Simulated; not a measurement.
Entries from a set of simulations; values are calculated unless marked as measured.

```
! title: BeCo (Pm-3m): relaxing the cell for a phonon run
! method: DFT PBEsol, scalar-relativistic, plane waves, PseudoDojo norm-conserving pseudopotentials
! program: unnamed code
! settings of one run: cutoff 1306.15 eV, 16×16×16 k-mesh, Gaussian occupations, smearing width 0.15 eV, collinear spin, starting moments 0 -0.44 μB
! cost: 4 runs, 45 s in all on 4 threads of Arm Neoverse V2, shared host (the runs of this entry)
! notes: The run is spin-polarised, with a total moment of -0.39 μB a cell (absolute 0.45). The magnetic state is the one that the run reached from its starting moments; a lower one was not ruled out.
! space group after relaxation (within 0.01 Å): Pm-3m
! lattice constant a: 2.568 Å
! lattice constant b: 2.568 Å
! lattice constant c: 2.568 Å
! volume per atom: 8.46 Å³
CELL_PARAMETERS angstrom
2.56751 0.00000 0.00000
0.00000 2.56751 0.00000
0.00000 0.00000 2.56751
ATOMIC_POSITIONS crystal
Be 0.00000 0.00000 0.00000
Co 0.50000 0.50000 0.50000
```

[Logs are printed without paths, hosts, clocks, repeated set-up lines and the standing remarks that a program may print on its own settings, such as how far it seeks lower states.]

[Hosts, paths, dates, database ids (printed as entryN), source tags and the programs' standing remarks are cut or masked in the printed files.]
